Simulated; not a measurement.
# B_i (void) (+2) in a 72-atom cell of AlN (P6_3mc), part 2 of 2

Aim: the structure, spin and electronic states of B_i (void) in AlN (P6_3mc) with charge +2. The model is a cell of 72 host atoms with 1 B put in.

Plane-wave PAW DFT, r2SCAN; relaxation and single points of a defect supercell at fixed charge in a uniform background.

So far. Step 2 (Relaxation, r2SCAN): Among the atoms that came to bonding distance: N35–B73 1.61 Å (from 2.03); N43–B73 1.61 Å (from 2.03); N67–B73 1.61 Å (from 2.03).

### Step 3. Single point

Level of this step: plane-wave PAW DFT, r2SCAN; single point of a charged defect supercell on the structure relaxed with r2SCAN; PAW set soft_1.

Defect states can disperse in a cell of this size, so the energy is taken again at a 2×2×2 shifted mesh, on the relaxed structure. This run also reports how far each state near the gap is spread, and the spin density at the nuclei.

The sampling is now a 2×2×2 shifted mesh.

Input file qp2_M1.point/input.yaml:

```yaml
crystal:
  checkpoint: "../qp2_M1.relax.run"
  host: checkpoint
total_charge: 2
basis:
  ecutwfc: 500
  xc_grid: 2
hamiltonian:
  xc: r2scan
  pseudopotentials: { kind: paw, paw: { folder: soft_1 } }
kpoints:
  mp_grid: { grid: [2, 2, 2], shift: [0.5, 0.5, 0.5] }
magnetization:
  spin_polarized: true
  initial_magnetization: 1
  spin_locking: { lock_magnetization: hard }
scf:
  occupations: { method: fermi_dirac, width: 0.01 }
  max_iter: 60
output:
  forces: true
  eigenvalues: true
  charged_corrections:
    epsilon: [4.49, 4.49, 4.72]
    static_epsilon: [8.15, 8.15, 9.65]
    defect_position: [0.666667, 0.666667, 0.345]
  eigenstates: { localisation: true }
  populations: true
  efg: {}
  band_densities: [{ bands: [v1, v1] }, { bands: [c1, c1] }]
  write_density: true
  write_potential: true
  volumetric_format: npy
  elf: true
checkpoint:
  read: "../qp2_M1.relax.run"
  write: "../qp2_M1.point.run"
  compress: false
  write_wavefunctions: false
  write_every: 100000
```

On the command line:

```sh
$ dft run input.yaml --threads 4 --pin off --max-ram 7536MiB --backend cpu --events-out ev --progress --plain --runs-dir out
```

Numbers of over 12 decimals in the logs are rounded to 6 here.

Log:

```text
[...]
crystal.checkpoint: the structure is that of <dir>, a `relax` run, at its step 8: its result, under r2scan at a charge of 2 e; 73 atoms read, 0 with a starting moment; crystal.structure_sha256 for this input is
[...]
Crystal: 73 atoms, lattice volume = 748.907 Å³
Basis set: ecut = 500 eV, 18913 PW (Γ), exchange–correlation on 144×144×150 points (8 copies of the dense FFT grid, shifted against one another)
Bands: 218, of which v1, the nominal top of the filled ones, is band 145 counted from 1 (144 counted from 0)
Symmetry: 1 space group operations
[...]
k-points: 4 of 8 (time reversal used)
[...]
Stability of the state it starts from, as read at its close in the collinear treatment: not read, because the mixer in use, unlike msr1, does not test its closes by its own steps (another_mixer); its run was given moments
Starting moments: Σ|m| = 1 μB on 73 of 73 sites; this step starts from the density that it was given
[...]
SCF iter   9: F=-33595.829539 eV  HF=-33595.829539 eV  |F-HF|=1.63e-9  |Δ(HF+E_count)|=  5.17e-10  Δρ=6.37e-7 (↑6.37e-7 ↓6.35e-7)  dr2=8.63e-9  dr2_τ=8.39e-11  dr2_m=2.83e-10  M=1.000 μB ∫|m|=1.116 μB  ethr=1.25e-11  ⟨swp⟩=6.2  Hψ=7112  notcnv=0
SCF 1 converged in 9 iterations: F = -33595.829539 eV  dr2 = 8.63e-9
[...]
this state was not tested for a lower state beside it, because the mixer in use, unlike msr1, does not test its closes by its own steps (another_mixer; see scf.mixing.algorithm and scf.lower_state_search)
SCF converged after 9 iterations
Magnetization: 1.0000 μB (145.0000 up, 144.0000 down)
Absolute magnetization: 1.1194 μB (∫|ρ↑−ρ↓|, with the PAW one-centre terms)
[...]
Per-site moments (μB) at R_I (Å): [(-1.0630118237137822e-5, 0.771332), (-2.4628351964515682e-6, 0.775232), (-0.000295568, 0.777658), [... 70 left out ...]
Free energy (F): -33595.829539 eV
[...]
Internal energy: -33595.829539 eV  (E = F + TS)
E sigma→0 (E₀):  -33595.829539 eV
Fermi energy:    10.013322 (↑ 10.563984, ↓ 8.937556) eV
[...]
--- Forces (eV/Å), atoms counted from 1 ---
  atom   1  Al     0.02592957    -0.01479573    -0.01325799
  atom   2  Al    -0.01554826     0.00655029    -0.01654517
  [... 30 atoms left out ...]
  atom  33  Al     0.02890099    -0.01156482    -0.02137824
  [... 1 atom left out ...]
  atom  35  N     -0.03070264     0.04343962    -0.03171403
  atom  36  N     -0.02718472     0.02918121     0.02389053
  [... 4 atoms left out ...]
  atom  41  Al     0.02614588    -0.01190133    -0.02258701
  [... 1 atom left out ...]
  atom  43  N      0.09932076    -0.05247767     0.00981087
  [... 16 atoms left out ...]
  atom  60  N     -0.03930416     0.01768004    -0.00193324
  [... 4 atoms left out ...]
  atom  65  Al     0.02650379    -0.01421527    -0.01677166
  [... 1 atom left out ...]
  atom  67  N     -0.05450892     0.00170862    -0.03998355
  atom  68  N     -0.03794408     0.00904556     0.02397087
  [... 4 atoms left out ...]
  atom  73  B      0.02505903    -0.01051793     0.04535107
  max |Σ_I F_I| component: 4.94e-2 eV/Å
--- PAW observables at the nuclei: V_zz in 10²¹ V/m², potentials from the cell's mean, atoms counted from 1 ---
  [... 64 lines on atoms farther from the defect left out ...]
  atom  33  Al V_zz =    +3.606127   η = 0.1501   by run symmetry: allowed
            electrostatic potential = -1230.802844 V   contact ρ = 10107.919417 e/Å³   contact ρ_s (e/Å³): all electrons -0.043978, valence -0.038620
  [... 2 lines on atoms farther from the defect left out ...]
  atom  35  N  V_zz =    +4.351110   η = 0.0148   by run symmetry: allowed
[...]
atom  36  N  V_zz =    -0.434461   η = 0.1802   by run symmetry: allowed
[...]
atom  41  Al V_zz =    +3.620203   η = 0.1137   by run symmetry: allowed
[...]
atom  43  N  V_zz =    +4.317323   η = 0.0047   by run symmetry: allowed
[...]
atom  60  N  V_zz =    -0.429570   η = 0.1336   by run symmetry: allowed
[...]
atom  65  Al V_zz =    +3.610347   η = 0.1528   by run symmetry: allowed
[...]
atom  67  N  V_zz =    +4.354766   η = 0.0150   by run symmetry: allowed
[...]
atom  68  N  V_zz =    -0.433504   η = 0.1826   by run symmetry: allowed
[...]
atom  73  B  V_zz =    -1.229988   η = 0.0055   by run symmetry: allowed
[...]
F Makov-Payne    = n/a  (the rows are of the electrons' constant alone; dft place-levels tells what screens the charge)
[...]
--- Band table (eV; the first three rows and the last of 8) ---
[...]
[... further k-points left out ...]
--- Löwdin populations: 73 sites ---
  site symbol       q [e]    m [muB]
     0     Al      1.8480     0.0001
     1     Al      1.8466     0.0002
  [... 30 atoms left out ...]
    32     Al      1.8311     0.0142
  [... 1 atom left out ...]
    34      N      5.8526     0.0421
    35      N      6.0634     0.0376
  [... 4 atoms left out ...]
    40     Al      1.8311     0.0145
  [... 1 atom left out ...]
    42      N      5.8510     0.0427
  [... 16 atoms left out ...]
    59      N      6.0636     0.0369
  [... 4 atoms left out ...]
    64     Al      1.8312     0.0143
  [... 1 atom left out ...]
    66      N      5.8526     0.0422
    67      N      6.0634     0.0376
  [... 4 atoms left out ...]
    72      B      2.9851     0.5793
  spilling = 0.008367 (of n_electrons = 289.000000)
--- Band densities, each state counted as filled ---
  window                                       electrons  max residual (eV)  cut levels
  bands: [v1, v1]                    1.000000 + 1.000000             3.2e-4           0
  bands: [c1, c1]                    1.000000 + 1.000000             2.8e-4           0
```

Run time: 3.3 min. Hardware: 4 threads of Arm Neoverse V1, shared host; peak memory 4.6 GiB.

Under r2SCAN at a 2×2×2 shifted mesh the largest force component on this structure is 0.10 eV/Å.

States next to the filling edge at the first k-point, on the run's own zero (eigenstates.tsv). The participation number counts the atoms that a state is spread over, of 73; bands count from 0.

| spin | band | energy (eV) | occupation | participation | largest share on | share |
| --- | --- | --- | --- | --- | --- | --- |
| down | 138 | 6.522 | 1.00 | 32.1 | N39 | 0.07 |
| down | 139 | 6.545 | 1.00 | 32.1 | N63 | 0.07 |
| down | 140 | 6.656 | 1.00 | 35.3 | N71 | 0.06 |
| down | 141 | 6.703 | 1.00 | 34.4 | N44 | 0.06 |
| down | 142 | 6.739 | 1.00 | 30.9 | N7 | 0.07 |
| down | 143 | 6.818 | 1.00 | 38.6 | N55 | 0.05 |
| down | 144 | 11.068 | 0.00 | 6.7 | B73 | 0.36 |
| down | 145 | 12.366 | 0.00 | 26.4 | Al42 | 0.09 |
| down | 146 | 12.711 | 0.00 | 32.8 | Al42 | 0.08 |
| down | 147 | 12.974 | 0.00 | 48.3 | N3 | 0.05 |
| down | 148 | 13.042 | 0.00 | 47.8 | Al18 | 0.04 |
| up | 139 | 6.536 | 1.00 | 31.8 | N63 | 0.07 |
| up | 140 | 6.637 | 1.00 | 35.5 | N71 | 0.06 |
| up | 141 | 6.695 | 1.00 | 34.1 | N44 | 0.05 |
| up | 142 | 6.732 | 1.00 | 30.7 | N7 | 0.08 |
| up | 143 | 6.809 | 1.00 | 37.7 | N4 | 0.05 |
| up | 144 | 9.023 | 1.00 | 6.2 | B73 | 0.37 |
| up | 145 | 12.287 | 0.00 | 25.3 | Al42 | 0.09 |
| up | 146 | 12.649 | 0.00 | 31.4 | Al42 | 0.08 |
| up | 147 | 12.936 | 0.00 | 44.5 | Al34 | 0.05 |
| up | 148 | 12.987 | 0.00 | 44.8 | Al18 | 0.05 |
| up | 149 | 13.233 | 0.00 | 62.9 | Al25 | 0.03 |

Under r2SCAN at the first k-point of a 2×2×2 shifted mesh, the highest filled state is spin up, spread over 6 of 73 atoms, and the lowest empty one, 2.04 eV above it, is spin down, spread over 7 of 73 atoms.

Löwdin populations of the atoms near the centre, and their excess over far atoms of the same element, which can also hold differences between inequivalent host sites (the log counts sites from 0):

| atom | distance from the centre (Å) | electrons | excess |
| --- | --- | --- | --- |
| B73 | 0.56 | 2.985 | - |
| N67 | 1.82 | 5.853 | -0.203 |
| N35 | 1.82 | 5.853 | -0.203 |
| N43 | 1.82 | 5.851 | -0.204 |
| Al65 | 2.05 | 1.831 | -0.016 |
| Al41 | 2.05 | 1.831 | -0.016 |
| Al33 | 2.06 | 1.831 | -0.016 |
| N68 | 2.43 | 6.063 | 0.008 |

The largest moments in the atoms' spheres: B73 0.20, N43 0.03, N67 0.03, N35 0.03, N68 0.03, N36 0.03 μB.

Isotropic hyperfine couplings from the contact spin densities (Fermi contact term with core polarisation, no dipolar part), the largest:

| atom | isotope | distance from the centre (Å) | contact spin density (e/Å³) | A (MHz) |
| --- | --- | --- | --- | --- |
| B73 | 11B | 0.56 | 1.68 | 357.2 |
| N43 | 14N | 1.82 | 0.254 | 12.1 |
| N35 | 14N | 1.82 | 0.252 | 12.1 |
| N67 | 14N | 1.82 | 0.252 | 12.1 |
| Al42 | 27Al | 3.91 | 0.0567 | 9.8 |
| Al26 | 27Al | 3.92 | 0.0567 | 9.8 |
| Al18 | 27Al | 3.92 | 0.0564 | 9.7 |
| Al41 | 27Al | 2.05 | -0.0489 | -8.4 |
| N68 | 14N | 2.43 | 0.168 | 8.1 |
| N36 | 14N | 2.43 | 0.168 | 8.1 |

Spin density in the ac plane at fractional y = 0.667, through the centre, with atoms of B within 0.45 Å of it.

Ten even steps from '0' (0.00 e/Å³) to '9' (0.50 e/Å³), each cell a mean:
```
00000000000000000000000000
00000000000000000000000000
00000000000000000000000000
00000000000000000000000000
00000000000000000000000000
00000000000000000000000000
00000000000000000000000000
00000000000000000000000000
00000000000000000000000000
00000000000000000000000000
00000000000000000000000000
00000000000000000000000000
00000000000000001110000000
00000000000000000210000000
00000000000000002431000000
00000000000000026972000000
00000000000000014542000000
00000000000000001210000000
00000000000000000000000000
00000000000000000000000000
00000000000000000000000000
00000000000000000000000000
00000000000000000000000000
00000000000000000000000000
```
Columns run along a (9.3 Å), rows up along c (10.0 Å). Atoms in or near the plane, at fractional coordinates: B at (0.67, 0.40).

Electrostatic potential energy in the ac plane at fractional y = 0.667, through the centre, with atoms of B within 0.45 Å of it. With pseudopotentials it is smooth inside the atoms' cores, unlike the true potential.

Ten even steps from '_' (-2 eV) to '@' (12 eV), each cell a mean:
```
@@%%**--..::**%%@@@@%%++::..==##@@@@@@##==....++##@@
@@@@%%**++**%%@@@@@@@@##++++**%%@@@@@@@@##++++##@@@@
@@@@@@%%%%%%@@@@@@@@@@@@%%%%%%@@@@@@@@@@%%%%%%%%@@@@
@@@@%%%%####%%@@@@@@@@%%######%%@@@@@@%%%%####%%%%@@
%%%%##++--==**%%%%%%%%**==--++##%%%%%%##++----++##%%
%%%%**::__..++##%%%%##++..__::**%%%%%%##==____--**%%
@@%%**--..::**%%@@@@%%++::..--##%%@@%%##++..::++##@@
@@@@%%**++**%%@@@@@@@@##**++**%%@@@@@@@@##++++##%%@@
@@@@@@%%%%%%@@@@@@@@@@%%%%%%%%@@@@@@@@@@%%%%%%%%@@@@
@@@@%%%%####%%@@@@%%%%######%%%%@@@@@@%%%%##**##%%%%
%%%%**++--==**%%%%##**++--==**##%%%%%%##**==--==**##
%%##++::__..++##%%##**--..::==**********==::..--**##
%%%%**--..::**%%%%%%##++--::--==..__..----..::++##%%
@@@@%%**==++%%@@@@@@%%##**--::..________--::==##%%@@
@@@@@@%%%%%%@@@@@@@@@@@@%%**++..________++**##%%@@@@
@@@@%%%%####%%@@@@@@@@%%%%##**==..__..==**####%%@@@@
%%%%##++--==**%%%%%%%%##++==++**********++====**%%%%
%%%%**::__..++##%%%%##++..__::**%%%%%%**--__..==##%%
@@%%**--__::**%%@@@@%%++..__::**%%@@%%##--__..==##@@
@@@@%%**++**%%@@@@@@@@##++--++##@@@@@@%%**====**%%@@
@@@@@@%%%%%%@@@@@@@@@@%%####%%@@@@@@@@@@%%####%%@@@@
@@@@%%%%####%%@@@@@@@@%%####%%%%@@@@@@@@%%####%%@@@@
@@%%##++--==**%%%%%%%%**++==**##%%@@%%##**====**%%%%
%%%%**::__..++##%%%%##++..__--**%%%%%%##==....==##%%
```
Columns run along a (9.3 Å; values clipped at the 3rd and 97th percentile), rows up along c (10.0 Å). Atoms in or near the plane, at fractional coordinates: B at (0.67, 0.40).

Valence density in the ac plane at fractional y = 0.667, through the centre, with atoms of B within 0.45 Å of it. It is the smooth field of the valence electrons, not physical close to the nuclei.

Ten even steps from '_' (0.38 × 1e-1 e/Å³) to '@' (9.07 × 1e-1 e/Å³), each cell a mean:
```
____::++##++--..____..--**##++::______..==****==..__
____::==##++::..____..--**##==::______..--****--..__
____..::----..________..----::..________::----::____
______......__________........__________........____
______......__________........__________........____
____..::----..________::--==::..______..::==--::..__
____::++##++::..____..--****==::______..==****--..__
____::++##++::..____..--++**==..______..--****--..__
____..::----..________..----::..________::----::____
______......____________......__________........____
______......____________......__________........____
____..::----..________..--==--::......::--==--::____
__..::++##**--..____..::**@@%%**======++##@@##--..__
____::++##**::..______::**@@@@%%##++**##@@@@##--..__
____..::==--..________..--++++****++****++++--..____
______......____________..::::--**##**==::::..______
______......____________......::------::......______
____..------..________..----::..........::----::..__
__..::++##++::..____..--++**==::..____..--****--..__
____::++##++::..____..--****==::______..==****--..__
____..::==--..________::--==::..______..::==--::..__
______......__________....::..__________........____
______......__________........__________........____
____..::----..________::----::..______..::----::..__
```
Columns run along a (9.3 Å), rows up along c (10.0 Å). Atoms in or near the plane, at fractional coordinates: B at (0.67, 0.40).

From the caveats of place-levels on the r2SCAN run of this state at a 2×2×2 shifted mesh, each cut to its opening words:

- charge +2 (1 μB): it parts from the run at its places by a charge that spreads by about 1.8 Å along one vector (1.4 Å or more is wide), by its potential at epsilon [4.49, 4.49, [...]
- charge +2 (1 μB): its alignment with the host at atomic sites is doubtful: the mean over the far sites moves by -0.0678 eV from their farther parts to their nearer, more than [...]
- charge +2 (1 μB): the far atoms show a dipole or second moment of the defect's charge, for which the correction takes or leaves out 0.142 eV: further moments aren't read, and [...]
- charge +2 (1 μB): its displacements don't fall off away from the defect: farther atoms stand 0.021 Å off the host's places
- charge +2 (1 μB): flagged: stability check not made

### Step 4. Outcome

```yaml
charge: +2
total_moment: 1.00 μB, locked in the input
energy_gained_in_the_first_finished_relaxation_of_this_state_as_set_up: 6.68 eV, from the start as set up
largest_displacement_from_the_places_given_at_the_start: 0.56 Å
neighbours_of_b73: N 1.61, N 1.61, N 1.61, Al 2.24, Al 2.24, Al 2.24 Å
correction_by_place_levels_image_charge_and_alignment_r2scan: 1.36 eV
highest_filled_state_at_the_first_k_point: spin up, spread over 6 of 73 atoms
lowest_empty_state_at_the_first_k_point: 2.04 eV above it, spin down, spread over 7 of 73 atoms
largest_contact_hyperfine_coupling: 357 MHz (11B, B73)
```

At charge +2 the cell relaxes by 6.68 eV from its start (a figure that depends in part on that start) in its first finished relaxation; after the last one (r2SCAN) atoms stand up to 0.56 Å from the places given at the start; at the first k-point the highest filled state is spread over 6 of 73 atoms and the lowest empty one lies 2.04 eV above it. place-levels (r2SCAN) holds charge +2 at 1 μB, and puts (+2/+1) at 2.23 eV above the valence top, with a gap of 4.88 eV. The energy fell by 6.685 eV from the randomly displaced start; against the sites as typed, B73 ends farthest off, by 0.56 Å, once the mean shift is taken out. Against a neutral run at the same places, place-levels reads the difference in charge as wide (1.81 Å where it is widest against the cell, wide from 1.40 Å); the carrier so read can be that of either run. Keep in mind: r2SCAN makes the gap too small and tends to spread out bound carriers.

[Logs are printed without paths, hosts, clocks, repeated set-up lines and the standing remarks that a program may print on its own settings, such as how far it seeks lower states.]

[Hosts, paths, dates, database ids (printed as entryN), source tags and the programs' standing remarks are cut or masked in the printed files.]

[A defect's name tells the site on which it was built; relaxed atoms can leave that site.]

[For some hosts the program warned that the k-mesh of the response run may be too coarse for force constants and the static dielectric constant; such warnings are not shown here.]
